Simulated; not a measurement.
# Electron–phonon renormalisation of the gap of CaC2, part 3 of 4

How does the gap of CaC2 change when the atoms vibrate? The cell was relaxed beforehand at this level; its volume lies 4.2 % under that of the starting entry.

DFT PBEsol, scalar-relativistic, plane waves, PAW.

So far, gap on the ground-state mesh (eV): step 2 (tighter thresholds) 2.19; step 5 (phonons, q mesh 3×3×3) 2.16. Also highest frequency on the path or at a solved wavevector (cm⁻¹): step 5 1891.

### 6. The crystal at rest, 81 atoms

The undisplaced cell with the same mesh and settings, so that errors cancel in the differences.

System of this step: CaC2. The cell holds 81 atoms: 27 Ca and 54 C. Its edges and angles: a = 12.101 Å, b = 12.101 Å, c = 12.101 Å, α = 124.9°, β = 106.2°, γ = 98.6°. It derives from CaC2, repeated 3×3×3.

The input, input.yaml:

```yaml
crystal:
  lattice:
    - [-5.5996489626, 7.2666763989, 7.8911623494]
    - [5.5996489626, -7.2666763989, 7.8911623494]
    - [5.5996489626, 7.2666763989, -7.8911623494]
  atoms:
    - { symbol: Ca, position: [0.0, 0.0, 0.0] }
    - { symbol: Ca, position: [0.3333333333, 0.0, 0.0] }
    - { symbol: Ca, position: [0.6666666667, 0.0, 0.0] }
    - { symbol: Ca, position: [0.0, 0.3333333333, 0.0] }
    - { symbol: Ca, position: [0.3333333333, 0.3333333333, 0.0] }
    - { symbol: Ca, position: [0.6666666667, 0.3333333333, 0.0] }
    - { symbol: Ca, position: [0.0, 0.6666666667, 0.0] }
    - { symbol: Ca, position: [0.3333333333, 0.6666666667, 0.0] }
    - { symbol: Ca, position: [0.6666666667, 0.6666666667, 0.0] }
    - { symbol: Ca, position: [0.0, 0.0, 0.3333333333] }
    - { symbol: Ca, position: [0.3333333333, 0.0, 0.3333333333] }
    - { symbol: Ca, position: [0.6666666667, 0.0, 0.3333333333] }
    - { symbol: Ca, position: [0.0, 0.3333333333, 0.3333333333] }
    - { symbol: Ca, position: [0.3333333333, 0.3333333333, 0.3333333333] }
    - { symbol: Ca, position: [0.6666666667, 0.3333333333, 0.3333333333] }
    - { symbol: Ca, position: [0.0, 0.6666666667, 0.3333333333] }
    - { symbol: Ca, position: [0.3333333333, 0.6666666667, 0.3333333333] }
    - { symbol: Ca, position: [0.6666666667, 0.6666666667, 0.3333333333] }
    - { symbol: Ca, position: [0.0, 0.0, 0.6666666667] }
    - { symbol: Ca, position: [0.3333333333, 0.0, 0.6666666667] }
    - { symbol: Ca, position: [0.6666666667, 0.0, 0.6666666667] }
    - { symbol: Ca, position: [0.0, 0.3333333333, 0.6666666667] }
    - { symbol: Ca, position: [0.3333333333, 0.3333333333, 0.6666666667] }
    - { symbol: Ca, position: [0.6666666667, 0.3333333333, 0.6666666667] }
    - { symbol: Ca, position: [0.0, 0.6666666667, 0.6666666667] }
    - { symbol: Ca, position: [0.3333333333, 0.6666666667, 0.6666666667] }
    - { symbol: Ca, position: [0.6666666667, 0.6666666667, 0.6666666667] }
    - { symbol: C, position: [0.1234501132, 0.1666666667, 0.2901167798] }
    - { symbol: C, position: [0.4567834465, 0.1666666667, 0.2901167798] }
    - { symbol: C, position: [0.7901167798, 0.1666666667, 0.2901167798] }
    - { symbol: C, position: [0.1234501132, 0.5, 0.2901167798] }
    - { symbol: C, position: [0.4567834465, 0.5, 0.2901167798] }
    - { symbol: C, position: [0.7901167798, 0.5, 0.2901167798] }
    - { symbol: C, position: [0.1234501132, 0.8333333333, 0.2901167798] }
    - { symbol: C, position: [0.4567834465, 0.8333333333, 0.2901167798] }
    - { symbol: C, position: [0.7901167798, 0.8333333333, 0.2901167798] }
    - { symbol: C, position: [0.1234501132, 0.1666666667, 0.6234501132] }
    - { symbol: C, position: [0.4567834465, 0.1666666667, 0.6234501132] }
    - { symbol: C, position: [0.7901167798, 0.1666666667, 0.6234501132] }
    - { symbol: C, position: [0.1234501132, 0.5, 0.6234501132] }
    - { symbol: C, position: [0.4567834465, 0.5, 0.6234501132] }
    - { symbol: C, position: [0.7901167798, 0.5, 0.6234501132] }
    - { symbol: C, position: [0.1234501132, 0.8333333333, 0.6234501132] }
    - { symbol: C, position: [0.4567834465, 0.8333333333, 0.6234501132] }
    - { symbol: C, position: [0.7901167798, 0.8333333333, 0.6234501132] }
    - { symbol: C, position: [0.1234501132, 0.1666666667, 0.9567834465] }
    - { symbol: C, position: [0.4567834465, 0.1666666667, 0.9567834465] }
    - { symbol: C, position: [0.7901167798, 0.1666666667, 0.9567834465] }
    - { symbol: C, position: [0.1234501132, 0.5, 0.9567834465] }
    - { symbol: C, position: [0.4567834465, 0.5, 0.9567834465] }
    - { symbol: C, position: [0.7901167798, 0.5, 0.9567834465] }
    - { symbol: C, position: [0.1234501132, 0.8333333333, 0.9567834465] }
    - { symbol: C, position: [0.4567834465, 0.8333333333, 0.9567834465] }
    - { symbol: C, position: [0.7901167798, 0.8333333333, 0.9567834465] }
    - { symbol: C, position: [0.2098832202, 0.1666666667, 0.0432165535] }
    - { symbol: C, position: [0.5432165535, 0.1666666667, 0.0432165535] }
    - { symbol: C, position: [0.8765498868, 0.1666666667, 0.0432165535] }
    - { symbol: C, position: [0.2098832202, 0.5, 0.0432165535] }
    - { symbol: C, position: [0.5432165535, 0.5, 0.0432165535] }
    - { symbol: C, position: [0.8765498868, 0.5, 0.0432165535] }
    - { symbol: C, position: [0.2098832202, 0.8333333333, 0.0432165535] }
    - { symbol: C, position: [0.5432165535, 0.8333333333, 0.0432165535] }
    - { symbol: C, position: [0.8765498868, 0.8333333333, 0.0432165535] }
    - { symbol: C, position: [0.2098832202, 0.1666666667, 0.3765498868] }
    - { symbol: C, position: [0.5432165535, 0.1666666667, 0.3765498868] }
    - { symbol: C, position: [0.8765498868, 0.1666666667, 0.3765498868] }
    - { symbol: C, position: [0.2098832202, 0.5, 0.3765498868] }
    - { symbol: C, position: [0.5432165535, 0.5, 0.3765498868] }
    - { symbol: C, position: [0.8765498868, 0.5, 0.3765498868] }
    - { symbol: C, position: [0.2098832202, 0.8333333333, 0.3765498868] }
    - { symbol: C, position: [0.5432165535, 0.8333333333, 0.3765498868] }
    - { symbol: C, position: [0.8765498868, 0.8333333333, 0.3765498868] }
    - { symbol: C, position: [0.2098832202, 0.1666666667, 0.7098832202] }
    - { symbol: C, position: [0.5432165535, 0.1666666667, 0.7098832202] }
    - { symbol: C, position: [0.8765498868, 0.1666666667, 0.7098832202] }
    - { symbol: C, position: [0.2098832202, 0.5, 0.7098832202] }
    - { symbol: C, position: [0.5432165535, 0.5, 0.7098832202] }
    - { symbol: C, position: [0.8765498868, 0.5, 0.7098832202] }
    - { symbol: C, position: [0.2098832202, 0.8333333333, 0.7098832202] }
    - { symbol: C, position: [0.5432165535, 0.8333333333, 0.7098832202] }
    - { symbol: C, position: [0.8765498868, 0.8333333333, 0.7098832202] }
kpoints:
  mp_grid: { grid: [2, 2, 2] }
hamiltonian:
  xc: pbesol
scf:
  occupations: { method: gaussian, width: 0.01 }
  n_extra_bands: 20
output:
  stress: true
  eigenvalues: true
  eigenstates:
    kpoints: [[0.203335275, 0.796664725, 0.203335275], [0.0, 0.0, 0.0]]
```

Run with:

```console
$ dft run input.yaml --threads 16 --pin off --max-ram 61440MiB --backend cuda --events-out ev --progress --plain --runs-dir out --max-vram 78GiB
```

Numbers of over 12 decimals in the logs are rounded to 6 here.

Log:

```text
[...]
Crystal: 81 atoms, lattice volume = 1284.392 Å³
Basis set: ecut = 420 eV, 25073 PW (Γ)
Bands: 263, of which v1, the nominal top of the filled ones, is band 243 counted from 1 (242 counted from 0)
Symmetry: 216 space group operations
[...]
k-points: 5 of 8
[...]
SCF iter   1: F=—  HF=-61746.033354 eV  |F-HF|=—  |Δ(HF+E_count)|=         —  Δρ=6.10e-3  dr2=5.18e-1  ethr=1.77e-3  ⟨swp⟩=7.2  Hψ=5474  notcnv=0
[...]
SCF iter   7: F=-61745.921903 eV  HF=-61745.921903 eV  |F-HF|=7.42e-10  |Δ(HF+E_count)|=   3.01e-7  Δρ=8.18e-7  dr2=1.05e-8  ethr=2.06e-11  ⟨swp⟩=10.0  Hψ=6774  notcnv=0
SCF 1 converged in 7 iterations: F = -61745.921903 eV  dr2 = 1.05e-8
[...]
SCF converged after 7 iterations
Free energy (F): -61745.921903 eV
[...]
Internal energy: -61745.921903 eV  (E = F + TS)
E sigma→0 (E₀):  -61745.921903 eV
Fermi energy:    5.550524 eV
[...]
```

Elapsed: 3.3 s, on 1 × NVIDIA GB200 with 16 threads of Arm Neoverse V2, shared host; peak memory 1.5 GiB; 5.2 s of CPU time.

This step gave:

- free energy: -61745.9219 eV
- pressure: 0.003432 GPa

From the run's Fermi level; bands 1 to 243 are filled. Levels at the listed points:

| k1 | k2 | k3 | band 241 (eV) | band 242 (eV) | band 243 (eV) | band 244 (eV) | band 245 (eV) | band 246 (eV) |
| --- | --- | --- | --- | --- | --- | --- | --- | --- |
| 0.2033 | 0.7967 | 0.2033 | -1.254 | -1.254 | -1.042 | 1.304 | 1.681 | 1.681 |
| 0 | 0 | 0 | -1.346 | -1.25 | -1.25 | 1.11 | 1.536 | 1.536 |

The run ends at a pressure of 0.00 GPa.

### 7. Thermal line, sign 1

All modes are displaced at once by their r.m.s. amplitudes at 0 K with random signs.

The input, input.yaml:

```yaml
crystal:
  lattice:
    - [-5.5996489626, 7.2666763989, 7.8911623494]
    - [5.5996489626, -7.2666763989, 7.8911623494]
    - [5.5996489626, 7.2666763989, -7.8911623494]
  atoms:
    - { symbol: Ca, position: [0.0016297757, 0.0032927014, -0.0054769618] }
    - { symbol: Ca, position: [0.325823025, -0.0096118137, -0.0065697623] }
    - { symbol: Ca, position: [0.6691142036, -0.007018268, -0.0053875598] }
    - { symbol: Ca, position: [0.0011054134, 0.336806461, 0.0031075112] }
    - { symbol: Ca, position: [0.3311015226, 0.3217087106, -0.0172501712] }
    - { symbol: Ca, position: [0.663274152, 0.3394044674, -0.0008114843] }
    - { symbol: Ca, position: [0.0061728353, 0.6696534796, 0.0028124433] }
    - { symbol: Ca, position: [0.3287492105, 0.6585915512, -3.82688e-05] }
    - { symbol: Ca, position: [0.6679466464, 0.665218628, 0.0037353187] }
    - { symbol: Ca, position: [0.0051451642, 0.0015336175, 0.332802912] }
    - { symbol: Ca, position: [0.3384222364, 0.0082180056, 0.3446607508] }
    - { symbol: Ca, position: [0.6703108872, -0.0041085032, 0.3351863804] }
    - { symbol: Ca, position: [-0.0043699559, 0.3400635879, 0.3332225935] }
    - { symbol: Ca, position: [0.3276269962, 0.3381901288, 0.3320684102] }
    - { symbol: Ca, position: [0.6663402097, 0.3414232283, 0.3353489778] }
    - { symbol: Ca, position: [0.0091452146, 0.6755167784, 0.3413993498] }
    - { symbol: Ca, position: [0.3372124765, 0.6620970356, 0.3276670377] }
    - { symbol: Ca, position: [0.6815569722, 0.6740028595, 0.3444210975] }
    - { symbol: Ca, position: [-0.0096284802, 0.003684023, 0.6673587649] }
    - { symbol: Ca, position: [0.3351130525, -0.0028364128, 0.6698556181] }
    - { symbol: Ca, position: [0.6726974676, 0.0058410536, 0.6758590848] }
    - { symbol: Ca, position: [-0.0043227737, 0.3422577246, 0.6784370551] }
    - { symbol: Ca, position: [0.32296369, 0.3288073912, 0.6611842836] }
    - { symbol: Ca, position: [0.6504945969, 0.3306074446, 0.6498017169] }
    - { symbol: Ca, position: [0.0039248485, 0.6706300538, 0.6709366915] }
    - { symbol: Ca, position: [0.3356165307, 0.662518389, 0.6652946397] }
    - { symbol: Ca, position: [0.6658583959, 0.662686307, 0.6628960276] }
    - { symbol: C, position: [0.1297469232, 0.1678623157, 0.2850325843] }
    - { symbol: C, position: [0.4554546703, 0.1639693984, 0.2799308488] }
    - { symbol: C, position: [0.7944355225, 0.1684781905, 0.2921103995] }
    - { symbol: C, position: [0.1217592476, 0.5042912899, 0.2858994708] }
    - { symbol: C, position: [0.4567940151, 0.5026346865, 0.2877583555] }
    - { symbol: C, position: [0.7914585271, 0.5009387899, 0.2905368641] }
    - { symbol: C, position: [0.1298853325, 0.8224501183, 0.2853020231] }
    - { symbol: C, position: [0.461865869, 0.8359626466, 0.3053308256] }
    - { symbol: C, position: [0.7991221328, 0.8325233326, 0.2950800169] }
    - { symbol: C, position: [0.1225642038, 0.1765390747, 0.6242780601] }
    - { symbol: C, position: [0.4622343713, 0.1761867072, 0.6396816767] }
    - { symbol: C, position: [0.7887872989, 0.174390556, 0.6326760369] }
    - { symbol: C, position: [0.1249772168, 0.4771746563, 0.6068010975] }
    - { symbol: C, position: [0.4591891717, 0.4891605218, 0.6050979803] }
    - { symbol: C, position: [0.7784569261, 0.4930598825, 0.6170198828] }
    - { symbol: C, position: [0.1126660472, 0.8271491218, 0.6367009065] }
    - { symbol: C, position: [0.4656624635, 0.825804826, 0.6119259732] }
    - { symbol: C, position: [0.7932521676, 0.8340624067, 0.6307621665] }
    - { symbol: C, position: [0.1213999393, 0.1687192647, 0.9570417751] }
    - { symbol: C, position: [0.456902245, 0.1686729097, 0.9585846501] }
    - { symbol: C, position: [0.7964056201, 0.1851335367, 0.9706428315] }
    - { symbol: C, position: [0.1108348959, 0.4907293396, 0.9522014591] }
    - { symbol: C, position: [0.45411544, 0.4871753283, 0.9468872441] }
    - { symbol: C, position: [0.7975381167, 0.5015939896, 0.9536256575] }
    - { symbol: C, position: [0.1226394807, 0.841417927, 0.9667958226] }
    - { symbol: C, position: [0.4549348645, 0.8186442524, 0.9403327855] }
    - { symbol: C, position: [0.7941361396, 0.8226343221, 0.9516235003] }
    - { symbol: C, position: [0.2052447635, 0.155664415, 0.033448123] }
    - { symbol: C, position: [0.5453553846, 0.1547802646, 0.0326103536] }
    - { symbol: C, position: [0.8745079647, 0.1583278094, 0.044475841] }
    - { symbol: C, position: [0.2068872408, 0.5060717538, 0.0495460514] }
    - { symbol: C, position: [0.54716597, 0.511192224, 0.0487511859] }
    - { symbol: C, position: [0.8749210811, 0.5216303332, 0.0717298874] }
    - { symbol: C, position: [0.2081200665, 0.8290434735, 0.0388430905] }
    - { symbol: C, position: [0.5377129969, 0.8380876267, 0.054513353] }
    - { symbol: C, position: [0.8710926199, 0.8307295879, 0.0481434753] }
    - { symbol: C, position: [0.2138233441, 0.1692612176, 0.3801242865] }
    - { symbol: C, position: [0.5334042561, 0.158520442, 0.3632483846] }
    - { symbol: C, position: [0.8710329947, 0.1546526852, 0.3732986581] }
    - { symbol: C, position: [0.2090219023, 0.5059252642, 0.3731184353] }
    - { symbol: C, position: [0.5391685989, 0.5012642998, 0.3784142326] }
    - { symbol: C, position: [0.8796892335, 0.5115638265, 0.3816078494] }
    - { symbol: C, position: [0.2155683508, 0.8370068811, 0.3846735119] }
    - { symbol: C, position: [0.5427914956, 0.8188432948, 0.3667111313] }
    - { symbol: C, position: [0.8763622958, 0.8244754843, 0.3722421309] }
    - { symbol: C, position: [0.1981777503, 0.1565376486, 0.7017620873] }
    - { symbol: C, position: [0.545977907, 0.1709725246, 0.7179772274] }
    - { symbol: C, position: [0.8756827367, 0.1586540675, 0.7003271875] }
    - { symbol: C, position: [0.2235784589, 0.5149243269, 0.7206959914] }
    - { symbol: C, position: [0.5359363817, 0.499699313, 0.7049740759] }
    - { symbol: C, position: [0.8732477163, 0.5046512727, 0.7145575449] }
    - { symbol: C, position: [0.2138707121, 0.8223971939, 0.6978146345] }
    - { symbol: C, position: [0.5452039068, 0.8477820238, 0.7276344227] }
    - { symbol: C, position: [0.882490667, 0.8159865881, 0.7006790812] }
kpoints:
  mp_grid: { grid: [2, 2, 2] }
hamiltonian:
  xc: pbesol
scf:
  occupations: { method: gaussian, width: 0.01 }
  n_extra_bands: 20
output:
  stress: true
  eigenvalues: true
  eigenstates:
    kpoints: [[0.203335275, 0.796664725, 0.203335275], [0.0, 0.0, 0.0]]
```

Log:

```text
[...]
Crystal: 81 atoms, lattice volume = 1284.392 Å³
Basis set: ecut = 420 eV, 25073 PW (Γ)
Bands: 263, of which v1, the nominal top of the filled ones, is band 243 counted from 1 (242 counted from 0)
Symmetry: 1 space group operations
[...]
k-points: 8
[...]
SCF iter   1: F=—  HF=-61742.584619 eV  |F-HF|=—  |Δ(HF+E_count)|=         —  Δρ=6.22e-3  dr2=5.67e-1  ethr=1.77e-3  ⟨swp⟩=8.0  Hψ=9074  notcnv=0  defer=2
[...]
SCF iter   6: F=—  HF=-61742.447248 eV  |F-HF|=—  |Δ(HF+E_count)|=   1.43e-4  Δρ=5.57e-5  dr2=5.91e-5  ethr=4.04e-8  ⟨swp⟩=2.0  Hψ=3031  notcnv=0  defer=119
[...]
SCF iter   8: F=—  HF=-61742.448854 eV  |F-HF|=—  |Δ(HF+E_count)|=   2.45e-6  Δρ=6.31e-6  dr2=6.30e-7  ethr=1.13e-9  ⟨swp⟩=2.0  Hψ=2901  notcnv=0  defer=119
[...]
SCF iter  10: F=-61742.448855 eV  HF=-61742.448855 eV  |F-HF|=2.15e-9  |Δ(HF+E_count)|=   4.78e-9  Δρ=8.61e-7  dr2=1.05e-8  ethr=2.06e-11  ⟨swp⟩=4.0  Hψ=5794  notcnv=0
SCF 1 converged in 10 iterations: F = -61742.448855 eV  dr2 = 1.05e-8
[...]
SCF converged after 10 iterations
Free energy (F): -61742.448855 eV
[...]
Internal energy: -61742.448855 eV  (E = F + TS)
E sigma→0 (E₀):  -61742.448855 eV
Fermi energy:    5.579107 eV
[...]
```

The job ended after 3.3 s (1 × NVIDIA GB200 with 16 threads; peak memory 1.4 GiB; 10 s of CPU time).

Numbers from this step:

- free energy: -61742.4489 eV
- pressure: -0.1401 GPa
- energy per atom: -762.2525 eV

From the run's Fermi level; bands 1 to 243 are filled. Levels at the listed points:

| k1 | k2 | k3 | band 241 (eV) | band 242 (eV) | band 243 (eV) | band 244 (eV) | band 245 (eV) | band 246 (eV) |
| --- | --- | --- | --- | --- | --- | --- | --- | --- |
| 0.2033 | 0.7967 | 0.2033 | -1.295 | -1.214 | -1.049 | 1.251 | 1.502 | 1.572 |
| 0 | 0 | 0 | -1.286 | -1.235 | -1.179 | 1.071 | 1.365 | 1.43 |

The run ends at a pressure of -0.14 GPa.

(Part 3 of 4 ends here.)

[Launcher and loader lines and one remark on files are left out of these logs.]

[Logs are printed without paths, hosts, clocks, repeated set-up lines and the standing remarks that a program may print on its own settings, such as how far it seeks lower states.]

[Hosts, paths, dates, database ids (printed as entryN), source tags and the programs' standing remarks are cut or masked in the printed files.]
